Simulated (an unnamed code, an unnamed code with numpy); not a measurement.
**Carriers in MgS**

How do electrons and holes move in MgS? Find the band edges, their curvature and the transport coefficients against doping.

Method: DFT PBEsol, scalar-relativistic, plane waves, norm-conserving pseudopotentials, in the unnamed code.

Most raw output is cut from this account.

### 1. Starting point

Symmetry: F-43m, No. 216, cubic system. Conventional cell: a = 5.666 Å, b = 5.666 Å, c = 5.666 Å, α = 90.00°, β = 90.00°, γ = 90.00°. Nearest to Mg lie 4 S at 2.45 Å. Nearest to S lie 4 Mg at 2.45 Å. Farther neighbours and most contacts between anions are not listed.

### 2. A first look on a coarse mesh

A coarse mesh with broad smearing shows cheaply whether there is a gap and how far the cell is from rest. The later settings follow from it.

File input.yaml:

```yaml
crystal:
  lattice:
    - [0.0, 2.83312, 2.83312]
    - [2.83312, 0.0, 2.83312]
    - [2.83312, 2.83312, 0.0]
  atoms:
    - { symbol: Mg, position: [0.0, 0.0, 0.0] }
    - { symbol: S, position: [0.25, 0.25, 0.25] }
kpoints:
  mp_grid: { grid: [6, 6, 6] }
hamiltonian:
  xc: pbesol
  pseudopotentials: { kind: nc }
scf:
  occupations: { method: gaussian, width: 0.1 }
output:
  forces: true
  stress: true
  eigenvalues: true
```

Run with:

```sh
> dft run input.yaml --threads 4 --pin off --max-ram 9216MiB --backend cpu --events-out ev --progress --plain --runs-dir out
```

Run time: 4 s. Hardware: 4 threads of Intel Xeon at 2.50GHz (Skylake/Cascade Lake), shared host; peak memory 0.4 GiB.

Numbers from this step:

```
free energy                         : -1916.3799 eV
pressure                            : -0.4054 GPa
energy per atom                     : -958.1900 eV
volume per atom                     : 22.74 Å³/atom
VBM k                               : 0, 0, 0
CBM k                               : 0, 0, 0
gap on the ground-state mesh        : 3.276 eV
direct gap on the ground-state mesh : 3.276 eV
```

The cell starts near rest (-0.4 GPa), and the mesh shows a gap of 3.28 eV.

### 3. Relaxation

Gaps and masses hang on the geometry, which is therefore relaxed at this level first.

input.yaml, the sections that differ from step 2:

```yaml
kpoints:
  mp_grid: { grid: [8, 8, 8] }
scf:
  occupations: { method: gaussian, width: 0.02 }
relax:
  adjacent_minimum: "off"
  f_tol: 0.005
  max_steps: 80
  cell: { stress_tol: 0.05 }
# crystal, hamiltonian, output: as in step 2
```

Elapsed: 23 s, on 4 threads; peak memory 0.49 GiB; 54 s of CPU time.

Step by step:

```tsv
step	energy less that of the first step (eV)	largest force component (eV/Å)	pressure (GPa)	volume (Å³)
1	0.0000	0.0000	-0.41	45.48
2	-0.0004	0.0000	-0.13	45.26
3	-0.0004	0.0000	0.00	45.16
4*	-0.0004	0.0000	0.00	45.16
```

Relaxation steps marked * repeat the geometry before them on a plane-wave basis chosen anew for their cell, so energy and pressure can jump there.

Forces are held to the 24 operations that the run works with; a distortion that breaks them can't arise in this run.

```tsv
conventional cell, symmetrised	before	after	change
a (Å)	5.666	5.653	-0.2 %
b (Å)	5.666	5.653	-0.2 %
c (Å)	5.666	5.653	-0.2 %
volume (Å³/atom)	22.74	22.58	-0.7 %
```

The relaxed structure:

```
Mg S
1.0
     0.00000    2.82635    2.82635
     2.82635    0.00000    2.82635
     2.82635    2.82635    0.00000
Mg S
1 1
Direct
  0.00000 0.00000 0.00000
  0.25000 0.25000 0.25000
```

Numbers from this step:

```
free energy                         : -1916.3809 eV
pressure                            : -0.001543 GPa
energy per atom                     : -958.1905 eV
volume per atom                     : 22.58 Å³/atom
gap on the ground-state mesh        : 3.311 eV
direct gap on the ground-state mesh : 3.311 eV
```

The relaxation ends with a pressure of 0.00 GPa.

### 4. Tight relaxation

The runs that follow take small differences, which need a base closer to rest than an ordinary relaxation gives.

input.yaml, the sections that differ from step 3:

```yaml
crystal:
  lattice:
    - [0.0, 2.8263521847, 2.8263521847]
    - [2.8263521847, 0.0, 2.8263521847]
    - [2.8263521847, 2.8263521847, 0.0]
  atoms:
    - { symbol: Mg, position: [0.0, 0.0, 0.0] }
    - { symbol: S, position: [0.25, 0.25, 0.25] }
scf:
  occupations: { method: fixed }
relax:
  adjacent_minimum: "off"
  f_tol: 0.001
  max_steps: 60
  cell: { stress_tol: 0.01 }
# kpoints, hamiltonian, output: as in step 3
```

Wall time 12 s (4 threads); peak memory 0.48 GiB; 27 s of CPU time.

Little changed from the start: no atom moved by 0.005 Å and no cell edge by 0.1 %.

This step gave:

| Item | Value |
| --- | --- |
| pressure | -0.001547 GPa |

### 5. Bands over the whole zone

A mesh of 16×16×16 points at fixed density shows where the extrema lie and feeds the interpolation.

input.yaml, the sections that differ from step 4:

```yaml
kpoints:
  mp_grid: { grid: [8, 8, 8] }
  band_path:
    path:
      - [[0.0, 0.0, 0.0], [-0.5, -0.5, 0.0], [-0.375, -0.375, 0.25]]
      - [[-0.375, 0.0, 0.375], [0.0, 0.0, 0.0], [0.0, 0.0, 0.5], [-0.5, -0.25, 0.25], [-0.5, -0.5, 0.0]]
    npoints: 8
scf:
  occupations: { method: gaussian, width: 0.01 }
  n_extra_bands: 8
output:
  eigenvalues: true
  boltztrap: { nscf_kmesh: [16, 16, 16] }
checkpoint:
  read: start.run
  write: ck
  compress: false
  write_wavefunctions: false
  write_every: 100000
# crystal, hamiltonian: as in step 4
# relax: removed
```

Elapsed: 21 s, on 4 threads; peak memory 0.51 GiB.

This step gave:

| Property | Result |
| --- | --- |
| free energy | -1916.3811 eV |

The electronic bands at the labelled points (eV, zero at the Fermi level of the run; v1 is the highest filled band, c1 the lowest empty one):

```tsv
point	v3	v2	v1	c1	c2	c3	c4
Γ	-1.66	-1.66	-1.66	1.66	6.19	6.19	6.19
halfway	-3.44	-2.24	-2.24	3.36	4.77	6.64	7.73
X	-4.52	-2.71	-2.71	2.05	3.89	9.41	10.55
halfway	-4.43	-3.02	-2.65	2.38	4.27	8.84	9.62
U	-4.18	-3.58	-2.49	3.02	5.23	7.83	8.41
jump to K	-4.18	-3.58	-2.49	3.02	5.23	7.83	8.41
halfway	-3.73	-2.53	-1.82	4.07	5.51	5.98	6.81
Γ	-1.66	-1.66	-1.66	1.66	6.19	6.19	6.19
halfway	-3.56	-1.83	-1.83	3.19	6.03	6.41	6.41
L	-4.86	-1.99	-1.99	3.35	5.87	5.87	6.79
halfway	-4.49	-2.98	-2.32	4.27	4.72	7.00	7.10
W	-3.99	-3.54	-3.02	3.73	6.23	6.40	6.77
halfway	-4.34	-3.05	-2.88	2.74	4.60	8.29	8.42
X	-4.52	-2.71	-2.71	2.05	3.89	9.41	10.55
```

On this path the gap is direct, 3.31 eV, with the valence top at Γ and the conduction bottom at Γ.

### 6. Effective masses

The curvature is taken from levels at small steps around each extremum, in 13 directions and at two step lengths.

input.yaml, the sections that differ from step 5:

```yaml
kpoints:
  mp_grid: { grid: [8, 8, 8] }
output:
  eigenvalues: true
  eigenstates:
    kpoints:
      - [0.0, 0.0, 0.0]
      - [0.0, 0.003598623, 0.003598623]
      - [0.003598623, 0.0, 0.003598623]
      - [0.003598623, 0.003598623, 0.0]
      - [0.002544611, 0.002544611, 0.005089222]
      - [-0.002544611, 0.002544611, 0.0]
      - [0.002544611, 0.005089222, 0.002544611]
      - [-0.002544611, 0.0, 0.002544611]
      [... 151 more points cut here ...]
# crystal, hamiltonian, scf, checkpoint: as in step 5
```

Wall time 18 s (4 threads); peak memory 0.53 GiB.

Numbers from this step:

```yaml
gap: 3.311 eV
least_direct_gap_at_the_extrema: 3.311 eV
```

Principal masses from central differences at 0.008 and 0.03 1/Å; none where several bands meet, where no mass tensor could be fitted or where the gap at the point is too small for a parabola. Band extrema:

```tsv
band	point	k1	k2	k3	valleys in the zone	degeneracy	E - E_VBM (eV)	direct gap there (eV)	m1 (m_e)	m2 (m_e)	m3 (m_e)	DOS mass of one valley (m_e)	conductivity mass (m_e)	non-parabolicity (1/eV)
conduction	Γ	0	0	0	1	1	3.311	3.311	0.249	0.249	0.249	0.249	0.249	-
conduction	X	0	-0.5	-0.5	3	1	3.707	4.762	0.381	0.381	0.602	0.443	0.434	-
valence	Γ	0	0	0	1	3	0	3.311	-	-	-	-	-	-
```

Cartesian directions of the cell. Directional masses, by row:

```tsv
band	point	branch from the edge	offset from the edge (eV)	m along 100 (m_e)	m along 010 (m_e)	m along 001 (m_e)	m along 110 (m_e)	m along 101 (m_e)	m along 011 (m_e)	m along 111 (m_e)
conduction	Γ	1	0	0.249	0.249	0.249	0.249	0.249	0.249	0.249
conduction	X	1	0	0.602	0.381	0.381	0.466	0.466	0.381	0.434
valence	Γ	1	0	1.45	1.45	1.45	18.9	18.9	18.9	3.77
valence	Γ	2	0	1.45	1.45	1.45	1.45	1.45	1.45	3.77
valence	Γ	3	0	0.313	0.313	0.313	0.261	0.261	0.261	0.247
```

The band alignment (eV, zero at the valence-band maximum):

```tsv
	energy (eV)
conduction Γ	3.31
conduction X	3.71
valence Γ	0.00
valence Γ	0.00
valence Γ	0.00
```

The refined gap is 3.311 eV, within a few meV of the value on the ground-state mesh. The valence top is threefold here, which spin–orbit coupling would split.

### 7. Boltzmann transport at constant relaxation time

The bands are interpolated by star functions and summed on a fine mesh. With rigid bands and one relaxation time τ, the Seebeck coefficient is free of τ and the conductivities scale with it.

This step: DFT PBEsol, scalar-relativistic, plane waves, norm-conserving pseudopotentials (unnamed code with numpy post-processing).

This step gave:

| Property | Result |
| --- | --- |
| hole density-of-states mass at 300 K | 5.93 m_e, all valleys |
| electron density-of-states mass at 300 K | 0.265 m_e, all valleys; rough where light |
| gap used | 3.311 eV |

Rigid bands, constant relaxation time; rows that the mesh does not resolve are left out; x, y and z agree. Transport, by row, the first 40 of 48 rows:

```tsv
T (K)	doping (cm^-3, + holes)	mu - E_VBM (eV)	S x (uV/K)	sigma/tau x (1/(Ω m s))	kappa_e/tau x (W/(m K s))	S² sigma/tau x (W/(m K² s))	R_H, B along z (cm³/C)	Lorenz number (1e-8 V²/K²)	conductivity mass (m_e)	minority/majority carriers	mean S with tau ~ 1/DOS (uV/K)
300	-1.00e21	3.965	-29.1	6.43e19	4.66e14	5.44e10	-0.00626	2.42	0.438	9.00e-68	-12.4
300	-3.00e20	3.768	-46.1	2.32e19	1.77e14	4.92e10	-0.021	2.54	0.365	6.00e-64	22.2
300	-1.00e20	3.595	-37.3	9.32e18	6.81e13	1.30e10	-0.0624	2.44	0.302	1.50e-60	-12.6
300	-3.00e19	3.44	-75.7	3.13e18	2.08e13	1.79e10	-0.208	2.21	0.27	2.00e-57	-49.5
300	-1.00e19	3.365	-140.1	1.08e18	6.43e12	2.11e10	-0.622	1.99	0.262	1.10e-55	-106.4
300	-3.00e18	3.316	-231.4	3.23e17	1.81e12	1.73e10	-2.07	1.87	0.262	2.40e-54	-191.6
300	-1.00e18	3.282	-322.3	1.08e17	5.90e11	1.12e10	-6.22	1.83	0.262	2.70e-53	-280.9
300	-1.00e17	3.22	-519	1.08e16	5.83e10	2.90e9	-62.3	1.81	0.262	2.90e-51	-476.7
300	1.00e17	0.2119	912	1.99e15	1.01e10	1.65e9	55.3	1.7	1.42	3.00e-51	879.4
300	1.00e18	0.1523	713.6	1.99e16	1.01e11	1.01e10	5.52	1.7	1.42	3.00e-53	681
300	3.00e18	0.1239	618.9	5.96e16	3.04e11	2.28e10	1.84	1.7	1.42	3.30e-54	586.4
300	1.00e19	0.0926	515.3	1.99e17	1.02e12	5.28e10	0.552	1.7	1.42	2.90e-55	482.7
300	3.00e19	0.0637	420.8	5.96e17	3.06e12	1.06e11	0.184	1.71	1.42	3.20e-56	388.4
300	1.00e20	0.0308	318.1	1.98e18	1.03e13	2.00e11	0.0547	1.74	1.42	2.70e-57	285.9
300	3.00e20	-0.0026	226.5	5.88e18	3.19e13	3.02e11	0.018	1.81	1.44	2.50e-58	194.9
300	1.00e21	-0.0514	135.9	1.89e19	1.14e14	3.50e11	0.00518	2.01	1.49	1.10e-59	105.9
600	-1.00e21	3.957	-56.9	6.37e19	8.98e14	2.06e11	-0.00627	2.35	0.442	5.80e-34	-20.5
600	-3.00e20	3.747	-83.4	2.28e19	3.63e14	1.58e11	-0.0211	2.66	0.371	1.10e-31	22.8
600	-1.00e20	3.577	-86	9.06e18	1.44e14	6.70e10	-0.0629	2.66	0.311	9.10e-30	-23.1
600	-3.00e19	3.421	-139.1	3.01e18	3.93e13	5.83e10	-0.209	2.17	0.28	6.10e-28	-93.5
600	-1.00e19	3.33	-218.1	1.04e18	1.23e13	4.92e10	-0.625	1.98	0.272	1.10e-26	-172.1
600	-3.00e18	3.256	-316.3	3.13e17	3.58e12	3.13e10	-2.08	1.9	0.27	1.50e-25	-269.1
600	-1.00e18	3.195	-409.4	1.05e17	1.18e12	1.75e10	-6.25	1.88	0.269	1.50e-24	-361.8
600	-1.00e17	3.074	-607.1	1.05e16	1.17e11	3.86e9	-62.5	1.87	0.269	1.50e-22	-559.3
600	1.00e17	0.4762	998.8	1.87e15	2.01e10	1.86e9	50.4	1.8	1.51	1.50e-22	958.2
600	1.00e18	0.3572	800.4	1.87e16	2.01e11	1.20e10	5.04	1.8	1.51	1.50e-24	759.8
600	3.00e18	0.3003	705.7	5.60e16	6.04e11	2.79e10	1.68	1.8	1.51	1.70e-25	665.1
600	1.00e19	0.238	602.1	1.87e17	2.01e12	6.77e10	0.503	1.8	1.51	1.50e-26	561.4
600	3.00e19	0.1808	507.5	5.60e17	6.05e12	1.44e11	0.168	1.8	1.51	1.70e-27	466.9
600	1.00e20	0.1172	404.4	1.86e18	2.02e13	3.05e11	0.0502	1.81	1.51	1.50e-28	363.8
600	3.00e20	0.0567	311.4	5.57e18	6.12e13	5.40e11	0.0166	1.83	1.52	1.50e-29	271
600	1.00e21	-0.0186	213.4	1.83e19	2.09e14	8.34e11	0.00485	1.9	1.54	1.10e-30	173.7
900	-1.00e21	3.943	-82.1	6.27e19	1.30e15	4.23e11	-0.00629	2.3	0.449	1.50e-22	-21.1
900	-3.00e20	3.717	-117.9	2.22e19	5.33e14	3.09e11	-0.0213	2.66	0.38	9.40e-21	5.1
900	-1.00e20	3.542	-140	8.62e18	2.18e14	1.69e11	-0.0637	2.81	0.327	2.70e-19	-45.5
900	-3.00e19	3.384	-200.7	2.84e18	6.39e13	1.14e11	-0.211	2.5	0.298	6.80e-18	-128.3
900	-1.00e19	3.275	-282.2	9.74e17	2.05e13	7.76e10	-0.632	2.34	0.289	8.40e-17	-214.6
900	-3.00e18	3.172	-381.4	2.95e17	6.06e12	4.29e10	-2.11	2.28	0.286	1.10e-15	-315.1
900	-1.00e18	3.084	-474.7	9.87e16	2.01e12	2.22e10	-6.31	2.26	0.286	9.80e-15	-408.7
900	-1.00e17	2.904	-672.6	9.88e15	2.00e11	4.47e9	-63.1	2.25	0.285	1.00e-12	-606.7
```

Mean of the diagonal. Seebeck coefficient against p-type doping:

```tsv
p-type doping (cm^-3)	300 K (μV/K)	600 K (μV/K)	900 K (μV/K)
1.0e17	912	999	1051
1.0e18	714	800	853
3.0e18	619	706	758
1.0e19	515	602	654
3.0e19	421	508	560
1.0e20	318	404	456
3.0e20	226	311	363
1.0e21	136	213	262
```

Table of density of states by energy, zero at the valence-band maximum; read off at these points:

energy (eV), density of states (states/eV/cell) and a bar:
```
   -1.500       1.45 #############
   -1.250       1.81 ################
   -1.000       2.95 ###########################
   -0.750       3.08 ############################
   -0.500       3.22 #############################
   -0.340       3.34 ##############################
   -0.250       2.17 ####################
    0.000       0.31 ###
    0.250       0.00 
    0.500       0.00 
    0.750       0.00 
    1.000       0.00 
    1.250       0.00 
    1.500       0.00 
    1.750       0.00 
    2.000       0.00 
    2.250       0.00 
    2.500       0.00 
    2.750       0.00 
    3.000       0.00 
    3.250       0.00 
    3.500       0.02 
    3.750       0.09 #
    4.000       0.23 ##
    4.250       0.34 ###
    4.500       0.48 ####
    4.750       0.67 ######
```

Settings: bands on 16×16×16 points, 940 star functions (5 a point), sums on 99×99×99; no shift of the gap.

The thermal density-of-states mass of electrons, 0.27 mₑ, agrees with 0.25 mₑ from the curvature and the valley count.

### 8. Outcome

```yaml
gap: 3.311 eV, direct
valence_band_maximum: Γ
conduction_band_minimum: Γ
electron_masses_m: 0.249, 0.249, 0.249
hole_masses_along_100_from_the_top_branch_down_m: 1.45, 1.45, 0.313
hole_masses_along_111_from_the_top_branch_down_m: 3.77, 3.77, 0.247
seebeck_coefficient_at_300_k_n_type_1e19_cm_minus3_x_y_z: -140, -140, -140 µV/K
seebeck_coefficient_at_300_k_p_type_1e19_cm_minus3_x_y_z: 515, 515, 515 µV/K
```

In words: MgS has a direct gap of 3.31 eV at this level, from Γ to Γ, with conductivity masses of 0.25 mₑ (from the curvature) for electrons and 1.4 mₑ (thermal average) for holes. The conduction valley is nearly isotropic. The valence top is 3-fold degenerate, so holes have several branches whose masses depend on direction. At 1e20 cm⁻³ and 300 K the power factor over τ is larger for holes, by a factor of 15; equal relaxation times are assumed, which favours heavy bands. Between 1e17 and 1e18 cm⁻³ the Seebeck coefficient of holes falls by 198 µV/K, the (k/e) ln 10 = 198 µV/K a decade of a non-degenerate gas. Semilocal functionals usually give gaps that are too small, and light masses that are too light along with them. Without spin–orbit coupling the valence top is threefold; the coupling would split off one band and change the heavy-hole masses.

[Launcher and loader lines and one remark on files are left out of these logs.]

[Logs are printed without paths, hosts, clocks, repeated set-up lines and the standing remarks that a program may print on its own settings, such as how far it seeks lower states.]

[Hosts, paths, dates, database ids (printed as entryN), source tags and the programs' standing remarks are cut or masked in the printed files.]
